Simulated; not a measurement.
# AlN (F-43m) under uniaxial strain along [001]

Aim: how do the optical modes of AlN (F-43m) shift and split under this strain?

Program: an electronic-structure code. Level of theory: DFT LDA, scalar-relativistic, plane waves, PAW; PAW set soft_1. Results are calculated unless marked as measured.

Report form: the programs' logs are mostly left out.

## 1. Starting point

Symmetry: F-43m, No. 216, cubic system. Conventional cell: a = 4.368 Å, b = 4.368 Å, c = 4.368 Å, α = 90.00°, β = 90.00°, γ = 90.00°. Nearest to N lie 4 Al at 1.89 Å. Al has 4 N at 1.89 Å nearest. Farther neighbours and most contacts between anions are not listed.

## 2. Relaxation

Harmonic phonons are second derivatives at a point where the forces vanish, and they are wanted at zero stress, so atoms and cell are relaxed first.

input.yaml

```yaml
crystal:
  lattice:
    - [0.0, 2.1839935596, 2.1839935596]
    - [2.1839935596, 0.0, 2.1839935596]
    - [2.1839935596, 2.1839935596, 0.0]
  atoms:
    - { symbol: "N", position: [0.25, 0.25, 0.25] }
    - { symbol: Al, position: [0.0, 0.0, 0.0] }
kpoints:
  mp_grid: { grid: [10, 10, 10] }
hamiltonian:
  xc: lda
  pseudopotentials: { kind: paw, paw: { folder: soft_1 }, xc_functional: pbe }
scf:
  occupations: { method: gaussian, width: 0.02 }
output:
  forces: true
  stress: true
  eigenvalues: true
  write_density: true
  write_potential: true
  elf: true
  volumetric_format: npy
relax:
  adjacent_minimum: "off"
  f_tol: 0.005
  max_steps: 80
  cell: { stress_tol: 0.05 }
```

The run is started by

```console
dft run input.yaml --threads 4 --pin off --max-ram 10240MiB --backend cpu --events-out ev --progress --plain --runs-dir out
```

Elapsed: 1.2 s, on 4 threads of Arm Neoverse V2, shared host; peak memory 0.27 GiB; 4 s of CPU time.

Relaxation path:

| step | energy less that of the first step (eV) | largest force component (eV/Å) | pressure (GPa) | volume (Å³) |
| --- | --- | --- | --- | --- |
| 1 | 0.0000 | 0.0000 | -3.62 | 20.83 |
| 2 | -0.0035 | 0.0000 | -1.82 | 20.65 |
| 3 | -0.0050 | 0.0000 | 0.05 | 20.47 |
| 4* | -0.0042 | 0.0000 | -0.03 | 20.47 |

Relaxation steps marked * repeat the geometry before them on a plane-wave basis chosen anew for their cell, so energy and pressure can jump there.

Forces are held to the 24 operations that the run works with; a distortion that breaks them can't arise in this run.

| conventional cell, symmetrised | before | after | change |
| --- | --- | --- | --- |
| a (Å) | 4.368 | 4.342 | -0.6 % |
| b (Å) | 4.368 | 4.342 | -0.6 % |
| c (Å) | 4.368 | 4.342 | -0.6 % |
| volume (Å³/atom) | 10.42 | 10.23 | -1.8 % |

Final coordinates:

```xyz
2
Lattice="0.0000 2.1712 2.1712 2.1712 0.0000 2.1712 2.1712 2.1712 0.0000" Properties=species:S:1:pos:R:3 pbc="T T T"
N     1.0856    1.0856    1.0856
Al    0.0000    0.0000    0.0000
```

This step gave:

```yaml
pressure: -0.03001 GPa
gap_on_the_k_mesh: 3.250 eV
volume_per_atom: 10.23 Å³
```

Electrostatic potential energy in the ac plane of a cell with a along [110], b along [-110] and c along [001] of the cube at fractional y = 0.000, with atoms of N and Al within 0.2 Å of it. With pseudopotentials it is smooth inside the atoms' cores, unlike the true potential.

Ten even steps from '_' (-39 eV) to '@' (12 eV), each cell a mean:
```
@@##**%%%%%%**##@@%%**##%%%%##**%%
****##==::==##******##**----**##**
##%%**..__..##%%##%%%%--____==%%%%
@@@@##::__::##@@@@@@@@++____++@@@@
@@@@@@##++##@@@@@@@@@@%%++**%%@@@@
@@@@@@@@@@@@@@@@@@@@@@@@@@@@@@@@@@
@@@@@@@@@@@@@@@@@@@@@@@@@@@@@@@@@@
@@@@@@@@@@@@@@@@@@@@@@@@@@@@@@@@@@
%%@@@@@@@@@@@@@@%%@@@@@@@@@@@@@@%%
**##%%@@@@@@%%##****%%@@@@@@%%##**
##**##%%@@%%##**####**%%@@@@%%**##
@@##**%%@@%%**%%@@@@**##@@@@##**@@
```
Columns run along a (6.1 Å; values clipped at the 3rd and 97th percentile), rows up along c (4.3 Å), edges of the conventional cell, whose origin can differ from the input's. Atoms in or near the plane, at fractional coordinates: N at (0.75, 0.75), N at (0.25, 0.75), Al at (0.50, 0.00), Al at (0.00, 0.00).

Valence density in the ac plane of a cell with a along [110], b along [-110] and c along [001] of the cube at fractional y = 0.000, with atoms of N and Al within 0.2 Å of it. It is the smooth field of the valence electrons, not physical close to the nuclei.

Ten even steps from '_' (0.1 e/Å³) to '@' (3.5 e/Å³), each cell a mean:
```
____....::....________..::::..____
____::++##++::______..--****--..__
__..--%%@@%%--..____..++@@@@++..__
____::##@@**::______..==%%%%==..__
____..--==::..________::==--..____
________..______________....______
__________________________________
__________________________________
__________________________________
__________________________________
__________________________________
__________________________________
```
Columns run along a (6.1 Å), rows up along c (4.3 Å), edges of the conventional cell, whose origin can differ from the input's. Atoms in or near the plane, at fractional coordinates: N at (0.75, 0.75), N at (0.25, 0.75), Al at (0.50, 0.00), Al at (0.00, 0.00).

ELF in the ac plane of a cell with a along [110], b along [-110] and c along [001] of the cube at fractional y = 0.000, with atoms of N and Al within 0.2 Å of it. It is the smooth field of the valence electrons, not physical close to the nuclei.

Ten even steps from '0' (0.03) to '9' (0.86), each cell a mean:
```
03899982006999950
17997996139988993
27962697249833994
15874785137855873
03788862015899851
00378630002577520
00123200000133100
00000000000000000
11000001111000011
11100011111000011
00111110000111100
10356530101566510
```
Columns run along a (6.1 Å), rows up along c (4.3 Å), edges of the conventional cell, whose origin can differ from the input's. Atoms in or near the plane, at fractional coordinates: N at (0.75, 0.75), N at (0.25, 0.75), Al at (0.50, 0.00), Al at (0.00, 0.00).

In this step the volume went from 10.42 to 10.23 Å³/atom.

## 3. Tight relaxation

Phonons need small forces and stress, so the relaxation is finished with tight tolerances on 12×12×12 k points.

input.yaml

```yaml
crystal:
  lattice:
    - [0.0, 2.1711512255, 2.1711512255]
    - [2.1711512255, 0.0, 2.1711512255]
    - [2.1711512255, 2.1711512255, 0.0]
  atoms:
    - { symbol: "N", position: [0.25, 0.25, 0.25] }
    - { symbol: Al, position: [0.0, 0.0, 0.0] }
kpoints:
  mp_grid: { grid: [12, 12, 12] }
hamiltonian:
  xc: lda
  pseudopotentials: { kind: paw, paw: { folder: soft_1 }, xc_functional: pbe }
scf:
  occupations: { method: fixed }
output:
  forces: true
  stress: true
  eigenvalues: true
relax:
  adjacent_minimum: "off"
  f_tol: 0.001
  max_steps: 60
  cell: { stress_tol: 0.01 }
```

The job ended after 1.5 s (4 threads; peak memory 0.28 GiB).

Little changed from the start: no atom moved by 0.005 Å and no cell edge by 0.1 %.

This step gave:

* pressure: 8.81e-4 GPa

The forces vanish by symmetry and the pressure is 0.001 GPa, within the tolerances set. The cell now holds 10.23 Å³/atom.

## 4. Zone-centre response at rest

The modes at rest are the reference of the series, and the response to a field gives the dielectric tensor and the Born charges.

input.yaml, the sections that differ from step 3:

```yaml
crystal:
  lattice:
    - [0.0, 2.1710445643, 2.1710445643]
    - [2.1710445643, 0.0, 2.1710445643]
    - [2.1710445643, 2.1710445643, 0.0]
  atoms:
    - { symbol: "N", position: [0.25, 0.25, 0.25] }
    - { symbol: Al, position: [0.0, 0.0, 0.0] }
output:
  eigenvalues: true
phonons:
  method: dfpt
  dielectric: true
  rigid_motions: translations
# kpoints, hamiltonian, scf: as in step 3
# relax: removed
```

Wall time 4.6 s (4 threads); peak memory 0.41 GiB.

Numbers from this step:

```yaml
sum_rule_residual_before_enforcement: 6.97e-5 eV/Å²
miss_of_the_charge_sum_rule: 8.04e-6 e
point_group: -43m
highest_optical_mode_at_the_zone_centre_no_lo_to_term: 665.0 cm⁻¹
lowest_optical_zone_centre_mode: 665.0 cm⁻¹
mean_high_frequency_dielectric_constant: 4.539
largest_born_charge_third_of_the_trace: -2.544 e
mean_static_dielectric_constant: 8.357
top_of_the_zone_centre_spectrum_with_the_field: 902.3 cm⁻¹
```

Without the LO-TO term. Patterns of degenerate modes are one choice out of their space. The modes at Γ (shares of kinetic energy by element, %):

| mode | frequency (cm⁻¹) | symmetry | N % | Al % |
| --- | --- | --- | --- | --- |
| 1 | 0.0 | acoustic | 34 | 66 |
| 2 | 0.0 | acoustic | 34 | 66 |
| 3 | 0.0 | acoustic | 34 | 66 |
| 4 | 665.0 | T2 | 66 | 34 |
| 5 | 665.0 | T2 | 66 | 34 |
| 6 | 665.0 | T2 | 66 | 34 |

Displacements in mode 6 (665.0 cm⁻¹), the largest set to 1:
```
N1   0.00  1.00  0.00
Al2  0.00 -0.52  0.00
```

Optical modes at the zone centre, without and with the macroscopic field of the longitudinal modes; each column is sorted by frequency, so a row need not hold one and the same mode. Modes with and without the field, by row:

| rank among optical modes | no field (cm⁻¹) | q along (1, 0, 0) (cm⁻¹) |
| --- | --- | --- |
| 1 | 665 | 665 |
| 2 | 665 | 665 |
| 3 | 665 | 902.3 |

Born charge (rows field, columns displacement) (e), principal values of the symmetric part by kind of site:

| atom | atoms with these values | low | middle | high | mean |
| --- | --- | --- | --- | --- | --- |
| N1 | 1 | -2.54 | -2.54 | -2.54 | -2.54 |
| Al2 | 1 | 2.54 | 2.54 | 2.54 | 2.54 |

In full for N1:

```
-2.54  0.00  0.00
 0.00 -2.54  0.00
 0.00  0.00 -2.54
```

High-frequency dielectric tensor:

```
4.54 0.00 0.00
0.00 4.54 0.00
0.00 0.00 4.54
```

Static dielectric tensor (ions relaxed, fixed cell):

```
8.36 0.00 0.00
0.00 8.36 0.00
0.00 0.00 8.36
```

Transverse modes. Lines of the infrared spectrum (strongest = 100):

| position (cm⁻¹) | label | relative intensity |
| --- | --- | --- |
| 665 | T2 | 100 |

Before it was imposed, the acoustic sum rule was missed by 7.0e-5 eV/Å² and the charge sum rule by 8.0e-6 e. Small misses are needed for a sound result but don't prove that mesh and cutoff are converged. The lowest optical mode is real, 665 cm⁻¹.

## 5. A member of the series: uniaxial strain of +4 % along [001]

The cell takes a uniaxial strain of +4 % along [001]. The strained length and the angles are held, while the rest of the cell and the atoms relax.

input.yaml, the sections that differ from step 4:

```yaml
crystal:
  lattice:
    - [0.0, 2.1491048749, 2.2578863468]
    - [2.1491048749, 0.0, 2.2578863468]
    - [2.1491048749, 2.1491048749, 0.0]
  atoms:
    - { symbol: "N", position: [0.25, 0.25, 0.25] }
    - { symbol: Al, position: [0.0, 0.0, 0.0] }
  conventional_axes: [[-1, 1, 1], [1, -1, 1], [1, 1, -1]]
output:
  forces: true
  stress: true
  eigenvalues: true
relax:
  adjacent_minimum: "off"
  f_tol: 0.001
  max_steps: 60
  cell: { stress_tol: 0.01, fix: [c, angles] }
# kpoints, hamiltonian, scf: as in step 4
# phonons: removed
```

The job ended after 4.3 s (4 threads; peak memory 0.31 GiB).

Step by step:

| step | energy less that of the first step (eV) | largest force component (eV/Å) | pressure (GPa) | volume (Å³) |
| --- | --- | --- | --- | --- |
| 1 | 0.0000 | 0.0000 | -4.01 | 20.86 |
| 2 | -0.0006 | 0.0000 | -3.37 | 20.79 |
| 3 | -0.0009 | 0.0000 | -2.79 | 20.73 |
| 4* | -0.0006 | 0.0000 | -2.82 | 20.73 |
| 5 | -0.0006 | 0.0000 | -2.80 | 20.73 |
| 6* | -0.0006 | 0.0000 | -2.80 | 20.73 |

Relaxation steps marked * repeat the geometry before them on a plane-wave basis chosen anew for their cell, so energy and pressure can jump there.

Forces are held to the 8 operations that the run works with; a distortion that breaks them can't arise in this run.

| conventional cell, symmetrised | before | after | change |
| --- | --- | --- | --- |
| a (Å) | 3.039 | 3.030 | -0.3 % |
| b (Å) | 3.039 | 3.030 | -0.3 % |
| c (Å) | 4.516 | 4.516 | -0.0 % |
| volume (Å³/atom) | 10.43 | 10.36 | -0.6 % |

The relaxed structure:

```xyz
2
Lattice="0.0000 2.1424 2.2579 2.1424 0.0000 2.2579 2.1424 2.1424 0.0000" Properties=species:S:1:pos:R:3 pbc="T T T"
N     1.0712    1.0712    1.1289
Al    0.0000    0.0000    0.0000
```

Numbers from this step:

```
pressure          : -2.798 GPa
gap on the k-mesh : 3.072 eV
volume per atom   : 10.36 Å³
```

The forces vanish by symmetry.

## 6. Zone-centre modes of the member: uniaxial strain of +4 % along [001]

The zone-centre modes follow for uniaxial strain of +4 % along [001], with the response to a field.

input.yaml, the sections that differ from step 5:

```yaml
crystal:
  lattice:
    - [0.0, 2.1423551838, 2.2578863468]
    - [2.1423551838, 0.0, 2.2578863468]
    - [2.1423551838, 2.1423551838, 0.0]
  atoms:
    - { symbol: "N", position: [0.25, 0.25, 0.25] }
    - { symbol: Al, position: [0.0, 0.0, 0.0] }
output:
  eigenvalues: true
phonons:
  method: dfpt
  dielectric: true
  rigid_motions: translations
# kpoints, hamiltonian, scf: as in step 5
# relax: removed
```

The job ended after 19 s (4 threads; peak memory 0.7 GiB).

Numbers from this step:

| Quantity | Value |
| --- | --- |
| sum-rule residual before enforcement | 7.78e-5 eV/Å² |
| miss of the charge sum rule | 9.20e-6 e |
| point group | -42m |
| highest optical mode at the zone centre (no LO-TO term) | 665.8 cm⁻¹ |
| lowest optical zone-centre mode | 642.1 cm⁻¹ |
| mean high-frequency dielectric constant | 4.576 |
| largest Born charge (third of the trace) | -2.552 e |
| mean static dielectric constant | 8.547 |
| top of the zone-centre spectrum with the field | 904.6 cm⁻¹ |

Without the LO-TO term. Patterns of degenerate modes are one choice out of their space. The modes at Γ (shares of kinetic energy by element, %):

| mode | frequency (cm⁻¹) | symmetry | N % | Al % |
| --- | --- | --- | --- | --- |
| 1 | 0.0 | acoustic | 34 | 66 |
| 2 | 0.0 | acoustic | 34 | 66 |
| 3 | 0.0 | acoustic | 34 | 66 |
| 4 | 642.1 | E | 66 | 34 |
| 5 | 642.1 | E | 66 | 34 |
| 6 | 665.8 | B2 | 66 | 34 |

Transverse modes. Infrared lines, with heights relative to the strongest:

| position (cm⁻¹) | label | relative intensity |
| --- | --- | --- |
| 642 | E | 100 |
| 666 | B2 | 52 |

Without the LO-TO term the lowest optical mode is real, 642 cm⁻¹, and the highest lies at 665.8 cm⁻¹.

## 7. A member of the series: uniaxial strain of -4 % along [001]

The cell takes a uniaxial strain of -4 % along [001]. The strained length and the angles are held, while the rest of the cell and the atoms relax.

input.yaml, the sections that differ from step 6:

```yaml
crystal:
  lattice:
    - [0.0, 2.1953328672, 2.0842027819]
    - [2.1953328672, 0.0, 2.0842027819]
    - [2.1953328672, 2.1953328672, 0.0]
  atoms:
    - { symbol: "N", position: [0.25, 0.25, 0.25] }
    - { symbol: Al, position: [0.0, 0.0, 0.0] }
  conventional_axes: [[-1, 1, 1], [1, -1, 1], [1, 1, -1]]
output:
  forces: true
  stress: true
  eigenvalues: true
relax:
  adjacent_minimum: "off"
  f_tol: 0.001
  max_steps: 60
  cell: { stress_tol: 0.01, fix: [c, angles] }
# kpoints, hamiltonian, scf: as in step 6
# phonons: removed
```

The job ended after 4.7 s (4 threads; peak memory 0.32 GiB).

(Continued in part 2 of 2.)

[Logs are printed without paths, hosts, clocks, repeated set-up lines and the standing remarks that a program may print on its own settings, such as how far it seeks lower states.]

[Hosts, paths, dates, database ids (printed as entryN), source tags and the programs' standing remarks are cut or masked in the printed files.]
